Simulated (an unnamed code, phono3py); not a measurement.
# AlAs (F-43m): thermal conductivity with phono3py, part 2 of 5

The second- and third-order constants of AlAs come from an earlier supercell run; what does phono3py make of them?

What experiment has found for this phase:
- thermal conductivity 98 W/m/K near room temperature (given in “Combining the AFLOW GIBBS and Elastic Libraries to efficiently and robustly screen thermo-mechanical properties of solids”, 2017, arXiv:1611.05714)

phono3py 4.10.0; DFT LDA, scalar-relativistic, plane waves, PAW; phono3py on the unnamed code's force constants.

So far, κ at 300 K (W/m/K): step 2 (relaxation-time solution) 76.5; step 4 (isotopes none) 76.5; step 5 (q-mesh of the transport sums 5×5×5) 72.9; step 6 (q-mesh of the transport sums 7×7×7) 61.0.

### Step 7. Another q-mesh, third order supercell 3×3×3, supercell 6×6×6 (run 3)

The q-mesh of the transport sums changes, with the same scattering terms.

Contents of phono3py.yaml:

```yaml
phono3py:
  version: "4.10.0"
  frequency_unit_conversion_factor: 15.633302
  symmetry_tolerance: 1.00000e-05

physical_unit:
  atomic_mass: "AMU"
  length: "angstrom"

space_group:
  type: "F-43m"
  number: 216
  Hall_symbol: "F -4 2 3"

primitive_matrix:
- [  1.000000000000000,  0.000000000000000,  0.000000000000000 ]
- [  0.000000000000000,  1.000000000000000,  0.000000000000000 ]
- [  0.000000000000000,  0.000000000000000,  1.000000000000000 ]

supercell_matrix:
- [   3,   0,   0 ]
- [   0,   3,   0 ]
- [   0,   0,   3 ]

# [primitive_cell block left out]
unit_cell:
  lattice:
  - [     0.000000000000000,     2.814544499800000,     2.814544499800000 ] # a
  - [     2.814544499800000,     0.000000000000000,     2.814544499800000 ] # b
  - [     2.814544499800000,     2.814544499800000,     0.000000000000000 ] # c
  points:
  - symbol: Al # 1
    coordinates: [  0.000000000000000,  0.000000000000000,  0.000000000000000 ]
    mass: 26.981538
    reduced_to: 1
  - symbol: As # 2
    coordinates: [  0.250000000000000,  0.250000000000000,  0.250000000000000 ]
    mass: 74.921595
    reduced_to: 2

# [supercell block left out]
phonon_supercell_matrix:
- [   6,   0,   0 ]
- [   0,   6,   0 ]
- [   0,   0,   6 ]

# [phonon_primitive_cell block left out]
# [phonon_supercell block left out]
nac:
  born_effective_charge:
  - # 1 (Al)
    - [  2.148061507413876,  0.000000000000000,  0.000000000000000 ]
    - [  0.000000000000000,  2.148061507413876,  0.000000000000000 ]
    - [  0.000000000000000,  0.000000000000000,  2.148061507413876 ]
  - # 2 (As)
    - [ -2.148061507413876,  0.000000000000000,  0.000000000000000 ]
    - [  0.000000000000000, -2.148061507413876,  0.000000000000000 ]
    - [  0.000000000000000,  0.000000000000000, -2.148061507413876 ]
  dielectric_constant:
    - [  9.442739924587883,  0.000000000000000,  0.000000000000000 ]
    - [  0.000000000000000,  9.442739924587887,  0.000000000000000 ]
    - [  0.000000000000000,  0.000000000000000,  9.442739924587887 ]
  unit_conversion_factor: 14.399645
```

The run is started by

```bash
phono3py phono3py.yaml --mesh 9 9 9 --br --isotope --ts 100 300 600
```

Output:

```text
[banner, memory and clock lines left out]
Rust backend (phonors) using rayon (4 threads).
Running in phono3py.load mode.
Spglib version 2.8.0
----------------------------- General settings -----------------------------
Run mode: conductivity-RTA
HDF5 data compression filter: gzip
Crystal structure was read from "phono3py.yaml".
Supercell (dim): [3 3 3]
Phonon supercell (dim-fc2): [6 6 6]
Primitive matrix:
  [1. 0. 0.]
  [0. 1. 0.]
  [0. 0. 1.]
Spacegroup: F-43m (216)
Use -v option to watch primitive cell, unit cell, and supercell structures.
[...]
10.209   (  -0.000    6.107   -7.652)    9.791
  10.296   (   0.000  -13.878   -0.760)   13.899
=================== End of collection of collisions ===================
----------- Thermal conductivity (W/m-k) with tetrahedron method -----------
#  T(K)        xx         yy         zz         yz         xz         xy
  100.0     235.944    235.944    235.944     -0.000      0.000      0.000
  300.0      66.783     66.783     66.783     -0.000      0.000      0.000
  600.0      33.006     33.006     33.006     -0.000      0.000      0.000

Thermal conductivity related properties were written into
"kappa-m999.hdf5".
Summary of calculation was written in "phono3py.yaml".
```

The job ended after 2.2 s (4 threads of Arm Neoverse V2, shared host; peak memory 0.29 GiB).

κ at 300 K goes from 76.5 in the base run to 66.8 W/(m K).

### Step 8. Another q-mesh, third order supercell 3×3×3, supercell 6×6×6 (run 4)

The q-mesh of the transport sums changes, with the same scattering terms.

phono3py.yaml is that of step 7.

The run is started by

```bash
phono3py phono3py.yaml --mesh 13 13 13 --br --isotope --ts 100 300 600
```

Output:

```text
[banner, memory and clock lines left out]
Rust backend (phonors) using rayon (4 threads).
Running in phono3py.load mode.
Spglib version 2.8.0
----------------------------- General settings -----------------------------
Run mode: conductivity-RTA
HDF5 data compression filter: gzip
Crystal structure was read from "phono3py.yaml".
Supercell (dim): [3 3 3]
Phonon supercell (dim-fc2): [6 6 6]
Primitive matrix:
  [1. 0. 0.]
  [0. 1. 0.]
  [0. 0. 1.]
Spacegroup: F-43m (216)
Use -v option to watch primitive cell, unit cell, and supercell structures.
[...]
10.175   (  -0.000    3.815   -8.323)    9.156
  10.259   (   0.000   -9.933    0.186)    9.935
=================== End of collection of collisions ===================
----------- Thermal conductivity (W/m-k) with tetrahedron method -----------
#  T(K)        xx         yy         zz         yz         xz         xy
  100.0     302.090    302.090    302.090     -0.000     -0.000      0.000
  300.0      77.912     77.912     77.912     -0.000     -0.000      0.000
  600.0      38.055     38.055     38.055     -0.000     -0.000      0.000

Thermal conductivity related properties were written into
"kappa-m131313.hdf5".
Summary of calculation was written in "phono3py.yaml".
```

Run time: 5.9 s. Hardware: 4 threads; peak memory 0.29 GiB.

κ at 300 K goes from 76.5 in the base run to 77.9 W/(m K).

### Step 9. Another q-mesh, third order supercell 3×3×3, supercell 6×6×6 (run 5)

The q-mesh of the transport sums changes, with the same scattering terms.

phono3py.yaml is that of step 8.

The run is started by

```bash
phono3py phono3py.yaml --mesh 17 17 17 --br --isotope --ts 100 300 600
```

Output:

```text
[banner, memory and clock lines left out]
Rust backend (phonors) using rayon (4 threads).
Running in phono3py.load mode.
Spglib version 2.8.0
----------------------------- General settings -----------------------------
Run mode: conductivity-RTA
HDF5 data compression filter: gzip
Crystal structure was read from "phono3py.yaml".
Supercell (dim): [3 3 3]
Phonon supercell (dim-fc2): [6 6 6]
Primitive matrix:
  [1. 0. 0.]
  [0. 1. 0.]
  [0. 0. 1.]
Spacegroup: F-43m (216)
Use -v option to watch primitive cell, unit cell, and supercell structures.
[...]
10.154   (   0.000    2.504   -7.948)    8.333
  10.245   (   0.000   -7.568    0.093)    7.569
=================== End of collection of collisions ===================
----------- Thermal conductivity (W/m-k) with tetrahedron method -----------
#  T(K)        xx         yy         zz         yz         xz         xy
  100.0     298.259    298.259    298.259     -0.000      0.000      0.000
  300.0      74.914     74.914     74.914     -0.000      0.000      0.000
  600.0      36.608     36.608     36.608     -0.000      0.000      0.000

Thermal conductivity related properties were written into
"kappa-m171717.hdf5".
Summary of calculation was written in "phono3py.yaml".
```

Wall time 21 s (4 threads); peak memory 0.29 GiB; 77 s of CPU time.

κ at 300 K goes from 76.5 in the base run to 74.9 W/(m K).

### Step 10. Another q-mesh, third order supercell 3×3×3, supercell 6×6×6 (run 6)

The q-mesh of the transport sums changes, with the same scattering terms.

phono3py.yaml is that of step 9.

The run is started by

```bash
phono3py phono3py.yaml --mesh 23 23 23 --br --isotope --ts 100 300 600
```

Output:

```text
[banner, memory and clock lines left out]
Rust backend (phonors) using rayon (4 threads).
Running in phono3py.load mode.
Spglib version 2.8.0
----------------------------- General settings -----------------------------
Run mode: conductivity-RTA
HDF5 data compression filter: gzip
Crystal structure was read from "phono3py.yaml".
Supercell (dim): [3 3 3]
Phonon supercell (dim-fc2): [6 6 6]
Primitive matrix:
  [1. 0. 0.]
  [0. 1. 0.]
  [0. 0. 1.]
Spacegroup: F-43m (216)
Use -v option to watch primitive cell, unit cell, and supercell structures.
[...]
10.117   (  -3.606    5.121   -0.000)    6.263
  10.249   (  -3.318   -7.596    0.000)    8.289
=================== End of collection of collisions ===================
----------- Thermal conductivity (W/m-k) with tetrahedron method -----------
#  T(K)        xx         yy         zz         yz         xz         xy
  100.0     315.602    315.602    315.602     -0.000     -0.000      0.000
  300.0      79.616     79.616     79.616     -0.000      0.000      0.000
  600.0      38.807     38.807     38.807     -0.000      0.000      0.000

Thermal conductivity related properties were written into
"kappa-m232323.hdf5".
Summary of calculation was written in "phono3py.yaml".
```

The job ended after 1.9 min (4 threads; peak memory 0.29 GiB).

W/m/K. Kappa, by row:

| T (K) | xx | yy | zz | yz | xz | xy |
| --- | --- | --- | --- | --- | --- | --- |
| 100 | 315.6 | 315.6 | 315.6 | 0 | 0 | 0 |
| 300 | 79.62 | 79.62 | 79.62 | 0 | 0 | 0 |
| 600 | 38.81 | 38.81 | 38.81 | 0 | 0 | 0 |

κ at 300 K goes from 76.5 in the base run to 79.6 W/(m K).

### Step 11. Mesh convergence

This step: DFT LDA, scalar-relativistic, plane waves, PAW (phono3py 4.10.0).

Series, by row:

| mesh points along each axis | kappa at 100 K (W/m/K) | kappa at 300 K (W/m/K) | kappa at 600 K (W/m/K) | seconds |
| --- | --- | --- | --- | --- |
| 5 | 196.5 | 72.91 | 37.1 | 1.61 |
| 7 | 204.1 | 60.96 | 30.33 | 1.74 |
| 9 | 235.9 | 66.78 | 33.01 | 2.19 |
| 13 | 302.1 | 77.91 | 38.05 | 5.94 |
| 17 | 298.3 | 74.91 | 36.61 | 21.2 |
| 23 | 315.6 | 79.62 | 38.81 | 116.3 |

### Step 12. Boundary scattering, third order supercell 3×3×3, supercell 6×6×6

A boundary term v/L is added to each rate, a simple model of grains or a thin sample.

This step: DFT LDA, scalar-relativistic, plane waves, PAW; phono3py on the unnamed code's force constants (phono3py 4.10.0).

phono3py.yaml is that of step 10.

The run is started by

```bash
phono3py phono3py.yaml --mesh 19 19 19 --br --isotope --boundary-mfp 0.01 --ts 100 150 200 300 400 500 600 800
```

Output:

```text
[banner, memory and clock lines left out]
Rust backend (phonors) using rayon (4 threads).
Running in phono3py.load mode.
Spglib version 2.8.0
----------------------------- General settings -----------------------------
Run mode: conductivity-RTA
HDF5 data compression filter: gzip
Crystal structure was read from "phono3py.yaml".
Supercell (dim): [3 3 3]
Phonon supercell (dim-fc2): [6 6 6]
Primitive matrix:
  [1. 0. 0.]
  [0. 1. 0.]
  [0. 0. 1.]
Spacegroup: F-43m (216)
Use -v option to watch primitive cell, unit cell, and supercell structures.
NAC parameters were read from "phono3py.yaml".
fc3 was read from "fc3.hdf5".
fc2 was read from "fc2.hdf5".
----------------------------- Force constants ------------------------------
Max drift of fc3: 0.00000000 (zzz) 0.00000000 (zzz) 0.00000000 (zzz)
Max drift of fc2: -0.00000000 (zz) -0.00000000 (zz)
--------------------------- Calculation settings ---------------------------
Non-analytical term correction (NAC): True
NAC unit conversion factor:  14.39964
BZ integration: Tetrahedron-method
Temperature:  100.0  150.0  200.0  300.0  400.0 ... 800.0
Cutoff frequency: 0.01
Mesh sampling: [ 19 19 19 ]
Generating grid system ... [ 19 19 19 ]
fc3-r2q-transformation over three atoms: True
--------------------------- Phonon calculations ----------------------------
  PRB 50, 13035(R) (1994), PRB 55, 10355 (1997)
  G-cutoff distance: 1.17, Number of G-points: 307, Lambda: 0.37
Running harmonic phonon calculations...
-------------------- Lattice thermal conductivity (RTA) --------------------
Running heat capacity calculations...
Running velocity calculations...
Running isotope scattering calculations with tetrahedron method...
======================= Grid point 0 (1/220) =======================
q-point: ( 0.00  0.00  0.00)
Boundary mean free path (micrometer): 0.01000
Mass variance parameters: 0.00e+00 0.00e+00
Number of triplets: 220
Frequency     group velocity (x, y, z)     |gv|
   0.000   (   0.000    0.000    0.000)    0.000
   0.000   (   0.000    0.000    0.000)    0.000
   0.000   (   0.000    0.000    0.000)    0.000
  10.751   (   0.000    0.000    0.000)    0.000
  10.751   (   0.000    0.000    0.000)    0.000
  10.751   (  -0.000    0.000    0.000)    0.000
======================= Grid point 1 (2/220) =======================
q-point: ( 0.05  0.00  0.00)
Boundary mean free path (micrometer): 0.01000
Mass variance parameters: 0.00e+00 0.00e+00
Number of triplets: 670
Frequency     group velocity (x, y, z)     |gv|
   0.469   ( -16.473   16.473   16.473)   28.532
   0.469   ( -16.473   16.473   16.473)   28.532
   1.026   ( -36.046   36.046   36.046)   62.433
  10.732   (   1.357   -1.357   -1.357)    2.350
  10.732   (   1.357   -1.357   -1.357)    2.350
  11.825   (   0.619   -0.619   -0.619)    1.072
[217 grid points left out]
======================= Grid point 1647 (220/220) =======================
q-point: (-0.26  0.47  0.21)
Boundary mean free path (micrometer): 0.01000
Mass variance parameters: 0.00e+00 0.00e+00
Number of triplets: 1810
Frequency     group velocity (x, y, z)     |gv|
   3.641   (  10.204    4.464   -0.000)   11.138
   3.959   (  -5.458    1.109    0.000)    5.570
   5.819   (   0.379   -2.165    0.000)    2.198
  10.024   (   4.691   -0.371   -0.000)    4.705
  10.118   (  -3.026    5.749   -0.000)    6.497
  10.262   (  -4.230   -8.715    0.000)    9.687
=================== End of collection of collisions ===================
----------- Thermal conductivity (W/m-k) with tetrahedron method -----------
#  T(K)        xx         yy         zz         yz         xz         xy
  100.0       4.533      4.533      4.533     -0.000      0.000      0.000
  150.0       5.320      5.320      5.320     -0.000      0.000      0.000
  200.0       5.616      5.616      5.616     -0.000      0.000      0.000
  300.0       5.651      5.651      5.651     -0.000      0.000      0.000
  400.0       5.466      5.466      5.466     -0.000      0.000      0.000
  500.0       5.241      5.241      5.241     -0.000      0.000      0.000
  600.0       5.022      5.022      5.022     -0.000      0.000      0.000
  800.0       4.631      4.631      4.631     -0.000      0.000      0.000

Thermal conductivity related properties were written into
"kappa-m191919.hdf5".
Summary of calculation was written in "phono3py.yaml".
```

It took 39 s on 4 threads; peak memory 0.29 GiB; 2.4 min of CPU time.

Numbers from this step:

| Item | Value |
| --- | --- |
| κ at 300 K | 5.651 W/m/K |
| κ xx, yy, zz at 300 K | 5.651, 5.651, 5.651 W/m/K |

W/m/K. Kappa, by row:

| T (K) | xx | yy | zz | yz | xz | xy |
| --- | --- | --- | --- | --- | --- | --- |
| 100 | 4.533 | 4.533 | 4.533 | 0 | 0 | 0 |
| 150 | 5.32 | 5.32 | 5.32 | 0 | 0 | 0 |
| 200 | 5.616 | 5.616 | 5.616 | 0 | 0 | 0 |
| 300 | 5.651 | 5.651 | 5.651 | 0 | 0 | 0 |
| 400 | 5.466 | 5.466 | 5.466 | 0 | 0 | 0 |
| 500 | 5.241 | 5.241 | 5.241 | 0 | 0 | 0 |
| 600 | 5.022 | 5.022 | 5.022 | 0 | 0 | 0 |
| 800 | 4.631 | 4.631 | 4.631 | 0 | 0 | 0 |

κ at 300 K goes from 76.5 in the base run to 5.65 W/(m K).

### Step 13. Boundary scattering, third order supercell 3×3×3, supercell 6×6×6 (run 2)

A boundary term v/L is added to each rate, a simple model of grains or a thin sample.

phono3py.yaml is that of step 12.

The run is started by

```bash
phono3py phono3py.yaml --mesh 19 19 19 --br --isotope --boundary-mfp 1 --ts 100 150 200 300 400 500 600 800
```

Output:

```text
[banner, memory and clock lines left out]
Rust backend (phonors) using rayon (4 threads).
Running in phono3py.load mode.
Spglib version 2.8.0
----------------------------- General settings -----------------------------
Run mode: conductivity-RTA
HDF5 data compression filter: gzip
Crystal structure was read from "phono3py.yaml".
Supercell (dim): [3 3 3]
Phonon supercell (dim-fc2): [6 6 6]
Primitive matrix:
  [1. 0. 0.]
  [0. 1. 0.]
  [0. 0. 1.]
Spacegroup: F-43m (216)
Use -v option to watch primitive cell, unit cell, and supercell structures.
[...]
----------- Thermal conductivity (W/m-k) with tetrahedron method -----------
#  T(K)        xx         yy         zz         yz         xz         xy
  100.0     121.554    121.554    121.554     -0.000      0.000      0.000
  150.0      94.072     94.072     94.072     -0.000      0.000      0.000
  200.0      76.665     76.665     76.665     -0.000      0.000      0.000
[...]
600.0      31.386     31.386     31.386     -0.000      0.000      0.000
  800.0      24.344     24.344     24.344     -0.000      0.000      0.000

Thermal conductivity related properties were written into
"kappa-m191919.hdf5".
Summary of calculation was written in "phono3py.yaml".
```

The job ended after 39 s (4 threads; peak memory 0.29 GiB; 2.4 min of CPU time).

Numbers from this step:

```yaml
kappa_at_300_k: 56.12 W/m/K
kappa_xx_yy_zz_at_300_k: 56.12, 56.12, 56.12 W/m/K
```

κ at 300 K goes from 76.5 in the base run to 56.1 W/(m K).

(Part 2 of 5 ends here.)

[Logs are printed without paths, hosts, clocks, repeated set-up lines and the standing remarks that a program may print on its own settings, such as how far it seeks lower states.]

[Hosts, paths, dates, database ids (printed as entryN), source tags and the programs' standing remarks are cut or masked in the printed files.]

[A step with changed settings may run another functional than the one named; its input shows which.]

[Pressures of single members of a volume series are the stress at the run's cutoff; with an incomplete basis they can lie off −dE/dV of the same runs, and they are not shown converged.]
